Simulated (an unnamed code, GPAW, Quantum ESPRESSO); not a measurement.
# Angle-resolved view of monolayer LiC12, part 6 of 9

Wanted: the bands by layer, the work function or ionisation potential, and valence spectra of monolayer LiC12.

unnamed code, Quantum ESPRESSO 7.5 and GPAW 26.7.0; DFT, LDA, plane-wave PAW, default files, scalar-relativistic (the session's first sound run).

So far, work function, upper face (eV): step 3 (relaxation, LDA) 3.63; step 4 (layer-resolved bands, DOS and potential, LDA) 3.63; step 6 (Quantum ESPRESSO: planar potential) 3.64.

**8. Quantum ESPRESSO: bands**

Level of this step: DFT, LDA, plane waves, ultrasoft GBRV pseudopotentials, scalar-relativistic (Quantum ESPRESSO).

The bands are solved at chosen points on the fixed potential, and their plane-wave coefficients give each state's share by layer.

bands.in reads:

```
&control
  calculation = 'bands'
  prefix = 'pes'
  outdir = './tmp'
  pseudo_dir = './pp'
  verbosity = 'high'
/
&system
  ibrav = 0
  nat = 13
  ntyp = 2
  ecutwfc = 40.0
  ecutrho = 200.0
  occupations = 'smearing'
  nbnd = 37
  smearing = 'fd'
  degauss = 0.00367
/
&electrons
  conv_thr = 7.8e-08
  mixing_beta = 0.3
  electron_maxstep = 120
  mixing_mode = 'local-TF'
  diago_full_acc = .true.
/
ATOMIC_SPECIES
C 12.0110 c_lda_v1.2.uspp.F.UPF
Li 6.9400 li_lda_v1.4.uspp.F.UPF
CELL_PARAMETERS angstrom
 4.251004061 -0.000000000 -0.000000000
 -2.125502031 3.681477509 -0.000000000
 -0.000000000 -0.000000000 18.716847361
ATOMIC_POSITIONS crystal
C 1.000000000 0.333346975 0.593711527
C 0.333346975 -0.000000000 0.593711527
C 0.666653026 0.666653026 0.593711527
C 1.000000000 0.666653026 0.593711527
C 0.666653026 -0.000000000 0.593711527
C 0.333346975 0.333346975 0.593711527
Li -0.000000000 0.000000000 0.500000000
C 1.000000000 0.666653026 0.406288473
C 0.666653026 0.000000000 0.406288473
C 0.333346975 0.333346975 0.406288473
C 1.000000000 0.333346975 0.406288473
C 0.333346975 0.000000000 0.406288473
C 0.666653026 0.666653026 0.406288473
K_POINTS crystal
38
 0.33333333 0.33333333 0.00000000 1
 0.31250000 0.31250000 0.00000000 1
 0.29166667 0.29166667 0.00000000 1
 0.27083333 0.27083333 0.00000000 1
 0.25000000 0.25000000 0.00000000 1
 0.22916667 0.22916667 0.00000000 1
 ! [... 30 more points ...]
 0.37500000 0.25000000 0.00000000 1
 0.35416667 0.29166667 0.00000000 1
```

The run is started by

```sh
> OMP_NUM_THREADS=1 mpirun -n 4 pw.x -nk 4 -in bands.in > bands.out
```

What it wrote:

```text
[banner, memory and clock lines left out]
Program PWSCF v.7.5 starts

          URL

     Atomic positions and unit cell read from directory:
     ./tmp/pes.save/

     Message from routine setup:
     using ibrav=0 with symmetry is DISCOURAGED, use correct ibrav instead

     G-vector sticks info

     bravais-lattice index     =            0
     lattice parameter (alat)  =       8.0332  a.u.
     unit-cell volume          =    1976.7101 (a.u.)^3
     number of atoms/cell      =           13
     number of atomic types    =            2
     number of electrons       =        51.00
     number of Kohn-Sham states=           37
     kinetic-energy cutoff     =      40.0000  Ry
     charge density cutoff     =     200.0000  Ry
     Exchange-correlation=  SLA  PZ   NOGX NOGC
                           (   1   1   0   0   0   0   0)

     celldm(1)=   8.033233  celldm(2)=   0.000000  celldm(3)=   0.000000
     celldm(4)=   0.000000  celldm(5)=   0.000000  celldm(6)=   0.000000

     crystal axes: (cart. coord. in units of alat)
               a(1) = (   1.000000  -0.000000  -0.000000 )
               a(2) = (  -0.500000   0.866025  -0.000000 )
               a(3) = (  -0.000000  -0.000000   4.402924 )

     reciprocal axes: (cart. coord. in units 2 pi/alat)
               b(1) = (  1.000000  0.577350  0.000000 )
               b(2) = (  0.000000  1.154701  0.000000 )
               b(3) = (  0.000000  0.000000  0.227122 )

     PseudoPot. # 1 for C  read from file:
     ./pp/c_lda_v1.2.uspp.F.UPF
     Pseudo is Ultrasoft + core correction, Zval =  4.0
     Generated by new atomic code, or converted to UPF format
     Using radial grid of  721 points,  4 beta functions with:
                l(1) =   0
                l(2) =   0
                l(3) =   1
                l(4) =   1
     Q(r) pseudized with  8 coefficients,  rinner =    1.100   1.100   1.100

     PseudoPot. # 2 for Li read from file:
     ./pp/li_lda_v1.4.uspp.F.UPF
     Pseudo is Ultrasoft, Zval =  3.0
     Generated by new atomic code, or converted to UPF format
     Using radial grid of  751 points,  5 beta functions with:
                l(1) =   0
                l(2) =   0
                l(3) =   0
                l(4) =   1
                l(5) =   1
     Q(r) pseudized with 10 coefficients,  rinner =    1.150   1.150   1.150

     atomic species   valence    mass     pseudopotential
     C                 4.00    12.01100     C ( 1.00)
     Li                3.00     6.94000     Li( 1.00)

     24 Sym. Ops., with inversion, found

                                    s                        frac. trans.

      isym =  1     identity

 cryst.   s( 1) = (     1          0          0      )
                  (     0          1          0      )
                  (     0          0          1      )

 cart.    s( 1) = (  1.0000000 -0.0000000  0.0000000 )
                  (  0.0000000  1.0000000  0.0000000 )
                  (  0.0000000  0.0000000  1.0000000 )

      isym =  2     180 deg rotation - cart. axis [0,0,1]

 cryst.   s( 2) = (    -1          0          0      )
                  (     0         -1          0      )
                  (     0          0          1      )

 cart.    s( 2) = ( -1.0000000  0.0000000  0.0000000 )
                  (  0.0000000 -1.0000000  0.0000000 )
                  (  0.0000000  0.0000000  1.0000000 )

      isym =  3     180 deg rotation - cart. axis [0,1,0]

 cryst.   s( 3) = (    -1          0          0      )
                  (     1          1          0      )
                  (     0          0         -1      )

 cart.    s( 3) = ( -1.0000000 -0.0000000  0.0000000 )
                  (  0.0000000  1.0000000  0.0000000 )
                  (  0.0000000  0.0000000 -1.0000000 )

      isym =  4     180 deg rotation - cart. axis [1,0,0]

 cryst.   s( 4) = (     1          0          0      )
                  (    -1         -1          0      )
                  (     0          0         -1      )

 cart.    s( 4) = (  1.0000000  0.0000000  0.0000000 )
                  (  0.0000000 -1.0000000  0.0000000 )
                  (  0.0000000  0.0000000 -1.0000000 )

      isym =  5      60 deg rotation - cryst. axis [0,0,1]

 cryst.   s( 5) = (     1          1          0      )
[...]
cart.    s( 5) = (  0.5000000 -0.8660254  0.0000000 )
[...]
isym =  6      60 deg rotation - cryst. axis [0,0,-1]

 cryst.   s( 6) = (     0         -1          0      )
[...]
cart.    s( 6) = (  0.5000000  0.8660254  0.0000000 )
[...]
isym =  7     120 deg rotation - cryst. axis [0,0,1]

 cryst.   s( 7) = (     0          1          0      )
[...]
cart.    s( 7) = ( -0.5000000 -0.8660254  0.0000000 )
[...]
isym =  8     120 deg rotation - cryst. axis [0,0,-1]

 cryst.   s( 8) = (    -1         -1          0      )
[...]
cart.    s( 8) = ( -0.5000000  0.8660254  0.0000000 )
[...]
isym =  9     180 deg rotation - cryst. axis [1,-1,0]

 cryst.   s( 9) = (     0         -1          0      )
[...]
cart.    s( 9) = (  0.5000000 -0.8660254  0.0000000 )
[...]
isym = 10     180 deg rotation - cryst. axis [2,1,0]

 cryst.   s(10) = (     1          1          0      )
[...]
cart.    s(10) = (  0.5000000  0.8660254  0.0000000 )
[...]
isym = 11     180 deg rotation - cryst. axis [0,1,0]

 cryst.   s(11) = (    -1         -1          0      )
[...]
cart.    s(11) = ( -0.5000000 -0.8660254  0.0000000 )
[...]
isym = 12     180 deg rotation - cryst. axis [1,1,0]

 cryst.   s(12) = (     0          1          0      )
[...]
cart.    s(12) = ( -0.5000000  0.8660254  0.0000000 )
[...]
isym = 13     inversion

 cryst.   s(13) = (    -1          0          0      )
[...]
cart.    s(13) = ( -1.0000000  0.0000000  0.0000000 )
[...]
isym = 14     inv. 180 deg rotation - cart. axis [0,0,1]

 cryst.   s(14) = (     1          0          0      )
[...]
cart.    s(14) = (  1.0000000 -0.0000000  0.0000000 )
[...]
isym = 15     inv. 180 deg rotation - cart. axis [0,1,0]

 cryst.   s(15) = (     1          0          0      )
[...]
cart.    s(15) = (  1.0000000  0.0000000  0.0000000 )
[...]
isym = 16     inv. 180 deg rotation - cart. axis [1,0,0]

 cryst.   s(16) = (    -1          0          0      )
[...]
k(   13) = (   0.0833333   0.1443376   0.0000000), wk =   0.0526316
        k(   14) = (   0.0625000   0.1082532   0.0000000), wk =   0.0526316
        k(   15) = (   0.0416667   0.0721688   0.0000000), wk =   0.0526316
        k(   16) = (   0.0208333   0.0360844   0.0000000), wk =   0.0526316
[...]
cryst. coord.
[...]
k(   31) = (   0.5000000  -0.0000000   0.0000000), wk =   0.0526316
        k(   32) = (   0.4791667   0.0416667   0.0000000), wk =   0.0526316
        k(   33) = (   0.4583333   0.0833333   0.0000000), wk =   0.0526316
        k(   34) = (   0.4375000   0.1250000   0.0000000), wk =   0.0526316
        k(   35) = (   0.4166667   0.1666667   0.0000000), wk =   0.0526316
        k(   36) = (   0.3958333   0.2083333   0.0000000), wk =   0.0526316
        k(   37) = (   0.3750000   0.2500000   0.0000000), wk =   0.0526316
        k(   38) = (   0.3541667   0.2916667   0.0000000), wk =   0.0526316

     Dense  grid:    94323 G-vectors     FFT dimensions: (  40,  40, 160)

     Smooth grid:    67487 G-vectors     FFT dimensions: (  36,  36, 144)

     The potential is recalculated from file :
     ./tmp/pes.save/charge-density

     negative rho (up, down):  4.478E-04 0.000E+00
     Starting wfcs are   53 randomized atomic wfcs

     Band Structure Calculation
     Davidson diagonalization with overlap

     Computing kpt #:     1  of    10 on this pool
     c_bands:  1 eigenvalues not converged

     Computing kpt #:     2  of    10 on this pool

     Computing kpt #:     3  of    10 on this pool

     Computing kpt #:     4  of    10 on this pool
     c_bands:  1 eigenvalues not converged

     Computing kpt #:     5  of    10 on this pool

     Computing kpt #:     6  of    10 on this pool

     Computing kpt #:     7  of    10 on this pool
     c_bands:  1 eigenvalues not converged

     Computing kpt #:     8  of    10 on this pool
     c_bands:  1 eigenvalues not converged

     Computing kpt #:     9  of    10 on this pool

     Computing kpt #:    10  of    10 on this pool

     ethr =  1.53E-10,  avg # of iterations = 77.8

     End of band structure calculation

          k = 0.3333 0.5774 0.0000 (  8460 PWs)   bands (ev):

   -45.5850 -17.3122 -17.2964 -17.1852 -17.1852 -17.0603 -17.0603  -9.9552
    -9.9552  -9.8794  -9.8794  -9.8618  -9.8365  -6.1762  -6.1762  -6.1200
    -6.1200  -6.0790  -6.0587  -5.6676  -5.6676  -5.5262  -5.0339  -4.7310
    -4.7310   4.0039   4.0039   4.3340   4.7100   4.7649   4.7649   5.7791
     5.7791   6.5691   7.3426   7.3754   7.3754

          k = 0.3125 0.5413 0.0000 (  8456 PWs)   bands (ev):

   -45.5850 -17.5446 -17.4775 -17.0937 -17.0187 -17.0159 -16.8924 -10.2265
   -10.1618 -10.1484 -10.1183  -9.3714  -9.3161  -6.3070  -6.2377  -6.2137
    -6.1843  -5.9733  -5.9524  -5.9331  -5.4851  -5.3904  -5.2188  -4.6999
    -4.5495   3.6864   3.9070   4.4321   4.4756   4.7428   5.3256   5.5527
     5.9856   6.6095   6.9832   7.3545   7.3723

          k = 0.2917 0.5052 0.0000 (  8452 PWs)   bands (ev):

   -45.5850 -17.8309 -17.7533 -16.9106 -16.8446 -16.8275 -16.7055 -10.4864
   -10.4163 -10.4061 -10.3740  -8.8188  -8.7645  -6.5082  -6.4190  -6.3737
    -6.3482  -6.2496  -5.7959  -5.7549  -5.5231  -5.2792  -5.2001  -4.5128
    -4.3485   3.3674   3.6214   4.1328   4.1793   5.2393   5.3874   5.8931
     6.2179   6.6047   6.6757   7.0749   7.4676

          k = 0.2708 0.4691 0.0000 (  8464 PWs)   bands (ev):

   -45.5850 -18.1011 -18.0203 -16.7058 -16.6413 -16.6203 -16.5000 -10.7332
   -10.6590 -10.6510 -10.6173  -8.2653  -8.2120  -6.7627  -6.6589  -6.5976
    -6.5717  -6.5364  -5.8251  -5.6009  -5.5614  -5.0526  -4.9885  -4.2908
    -4.1287   3.0497   3.3185   3.8317   3.8789   5.0081   5.9506   6.1450
     6.4754   6.5610   6.5626   6.9876   7.6066

          k = 0.2500 0.4330 0.0000 (  8464 PWs)   bands (ev):

[...]
6.5474   6.7562   7.0503   7.0922   7.5449

          k = 0.2292 0.3969 0.0000 (  8464 PWs)   bands (ev):

[...]
6.9739   7.0568   7.1193   7.5694   7.6395

          k = 0.2083 0.3608 0.0000 (  8466 PWs)   bands (ev):

[...]
6.8073   7.3200   7.3728   7.5998   7.9163

          k = 0.1875 0.3248 0.0000 (  8462 PWs)   bands (ev):

[...]
6.6155   7.0582   7.6985   7.9346   7.9953

          k = 0.1667 0.2887 0.0000 (  8428 PWs)   bands (ev):

[...]
6.4296   6.8210   8.0153   8.0265   8.0492

          k = 0.1458 0.2526 0.0000 (  8430 PWs)   bands (ev):

[...]
6.2585   6.6106   8.0276   8.0803   8.3450

          k = 0.1250 0.2165 0.0000 (  8408 PWs)   bands (ev):

[...]
6.1060   6.4277   8.0279   8.0957   8.5212

          k = 0.1042 0.1804 0.0000 (  8406 PWs)   bands (ev):

[...]
5.9740   6.2726   8.0171   8.0964   8.4114

          k = 0.0833 0.1443 0.0000 (  8412 PWs)   bands (ev):

[...]
5.8641   6.1456   7.9975   8.0850   8.2967

          k = 0.0625 0.1083 0.0000 (  8408 PWs)   bands (ev):

[...]
5.7774   6.0467   7.9735   8.0666   8.2026

          k = 0.0417 0.0722 0.0000 (  8391 PWs)   bands (ev):

[...]
5.7148   5.9760   7.9506   8.0473   8.1046

          k = 0.0208 0.0361 0.0000 (  8371 PWs)   bands (ev):

[...]
5.6769   5.9335   7.9341   7.9727   8.0327

[...]
k = 0.5000 0.2887 0.0000 (  8450 PWs)   bands (ev):

[...]
6.2441   6.4960   6.5250   6.9096   7.0390

          k = 0.4792 0.3248 0.0000 (  8448 PWs)   bands (ev):

[...]
6.2102   6.5125   6.5440   6.9240   7.0488

          k = 0.4583 0.3608 0.0000 (  8442 PWs)   bands (ev):

[...]
6.1143   6.5585   6.5949   6.9668   7.0756

          k = 0.4375 0.3969 0.0000 (  8434 PWs)   bands (ev):

[...]
5.9658   6.6308   6.6713   7.0373   7.1010

          k = 0.4167 0.4330 0.0000 (  8452 PWs)   bands (ev):

[...]
5.8712   6.7292   6.7717   7.0739   7.1348

          k = 0.3958 0.4691 0.0000 (  8446 PWs)   bands (ev):

[...]
5.9197   6.8539   6.8957   6.9638   7.2578

          k = 0.3750 0.5052 0.0000 (  8436 PWs)   bands (ev):

   -45.5850 -17.5518 -17.5104 -17.4655 -17.3382 -16.5521 -16.4549 -11.0058
   -10.9424  -9.3868  -9.3348  -9.3161  -9.2923  -6.4367  -6.3811  -6.1237
    -6.1200  -6.0776  -6.0571  -5.9391  -5.8675  -5.2620  -5.0327  -4.9215
    -4.0973   2.9290   3.6170   4.6161   4.7756   5.2906   5.3067   5.4413
     5.9497   6.7873   7.0047   7.0425   7.3514

          k = 0.3542 0.5413 0.0000 (  8446 PWs)   bands (ev):

   -45.5850 -17.4256 -17.3893 -17.3351 -17.2090 -16.8934 -16.7903 -10.4710
   -10.4082  -9.6744  -9.6151  -9.6010  -9.5742  -6.3067  -6.2522  -6.1158
    -6.0720  -6.0674  -6.0345  -5.8211  -5.7371  -5.2693  -5.1303  -4.8922
    -4.4467   3.4930   4.1734   4.3156   4.5282   5.0167   5.0435   5.5978
     5.9192   6.6270   7.1807   7.2075   7.3565

     XML data file, pseudopotentials, collected wavefunctions

```

A(k,E), total over k along the path and E. Zero: Fermi level.

Values in eV⁻¹, 12 rows by 16 columns, each cell a mean:
```
3.1 1.8 0.9 1.1 1.2 1.7 1.8 1.8 1.4 1.2 1.6 1.2 0.0 0.0 0.3 2.5
0.4 2.2 2.2 0.6 0.8 1.0 1.0 1.0 1.0 0.9 1.1 0.1 0.0 0.1 0.9 0.6
0.0 0.1 1.6 2.5 1.0 0.1 0.1 0.1 0.4 1.2 0.4 0.1 0.2 0.9 0.9 0.0
0.0 0.0 0.1 1.1 2.5 1.5 0.1 0.5 2.0 1.5 1.3 1.5 1.6 1.0 0.1 0.0
0.0 0.0 0.0 0.1 0.7 2.3 2.6 2.5 1.7 0.9 0.6 0.4 0.3 0.1 0.0 0.0
0.0 0.0 0.0 0.0 0.1 1.4 3.8 3.0 0.5 0.1 0.1 0.0 0.0 0.0 0.0 0.0
0.0 0.0 0.0 0.1 1.3 2.2 1.6 2.1 2.2 1.0 0.4 0.1 0.1 0.0 0.0 0.0
0.0 0.1 0.2 1.7 2.3 0.9 0.5 0.5 1.5 1.9 1.3 1.1 1.0 0.9 0.1 0.0
0.1 0.9 2.1 2.3 2.1 3.7 3.5 3.7 3.1 1.6 1.3 1.0 1.0 1.1 0.9 0.2
2.4 2.5 2.8 2.2 2.1 0.2 0.1 0.1 0.9 3.0 2.2 1.0 0.2 0.3 1.4 2.4
4.9 3.4 1.1 1.4 0.2 0.0 0.0 0.0 0.1 0.6 2.2 2.5 2.2 2.3 3.3 4.6
4.7 4.6 2.3 0.8 0.0 0.0 0.0 0.0 0.0 0.1 1.4 3.7 6.5 7.3 6.3 4.9
```
Columns: k along the path (Å⁻¹) from 0 to 2.33; rows upwards: E (eV) from -7.7 to 3.7.

Peaks of A(k,E) at the labelled points: for each region the eleven nearest the zero at most, each over 6 % of that point's highest, and the highest may be left out; weight and spread sum the levels within three half widths or 0.3 eV, so near peaks share levels. Peaks of the spectral function, the first 40 of 63 rows:

```csv
point,weight on,E (eV),A (1/eV),weight near the peak,rms spread of levels (eV)
K,total,-6.9,19.31,6,0.044
K,total,-6.44,9.773,3,0.067
K,total,-5.82,4.819,1,0
K,total,-5.52,8.313,3,0.143
K,total,3.22,8.293,2,0
K,total,3.56,4.837,1,0
K,top,-6.9,8.581,2.678,0.044
K,top,-6.44,3.058,0.907,0.067
K,top,-5.82,1.596,0.329,0
K,top,-5.52,2.792,0.999,0.142
K,top,3.22,2.413,0.579,0
K,top,3.56,1.501,0.309,0
K,middle,-6.94,0.172,0.04,0.038
K,middle,-6.44,1.038,0.33,0.064
K,middle,-5.82,0.191,0.038,0
K,middle,-5.52,0.256,0.098,0.148
K,middle,3.22,0.91,0.224,0
K,middle,3.56,0.348,0.073,0
Γ,total,-4.1,15.65,4,0.008
Γ,total,-2,8.19,2,0
Γ,total,-1.48,8.418,2,0
Γ,total,-1.04,9.392,4,0.098
Γ,total,-0.84,9.236,4,0.098
Γ,total,2.26,4.05,1,0
Γ,total,3.06,4.096,1,0
Γ,total,3.56,4.07,1,0
Γ,top,-4.1,7.113,1.819,0.008
Γ,top,-2,2.365,0.575,0
Γ,top,-1.48,2.582,0.611,0
Γ,top,-1.04,3.15,1.348,0.098
Γ,top,-0.84,3.114,1.348,0.098
Γ,top,2.26,1.349,0.334,0
Γ,top,3.06,1.611,0.403,0
Γ,middle,-2,1.043,0.26,0
Γ,middle,-1.5,0.728,0.176,0
Γ,middle,-1.04,0.282,0.107,0.098
Γ,middle,-0.84,0.248,0.107,0.098
Γ,middle,2.26,0.89,0.223,0
Γ,middle,3.56,0.304,0.076,0
M,total,-7.52,17.29,6,0.084
```

Levels are drawn here with a half width of 0.08 eV, so heights of A(k,E) don't compare between steps with other widths.

(Part 6 of 9 ends here.)

[Logs are printed without paths, hosts, clocks, repeated set-up lines and the standing remarks that a program may print on its own settings, such as how far it seeks lower states.]

[Hosts, paths, dates, database ids (printed as entryN), source tags and the programs' standing remarks are cut or masked in the printed files.]

[Maps of the electrostatic potential energy from the unnamed code leave out the sawtooth potential of an applied field or a dipole correction, so their vacuum need not be flat; work functions include it.]
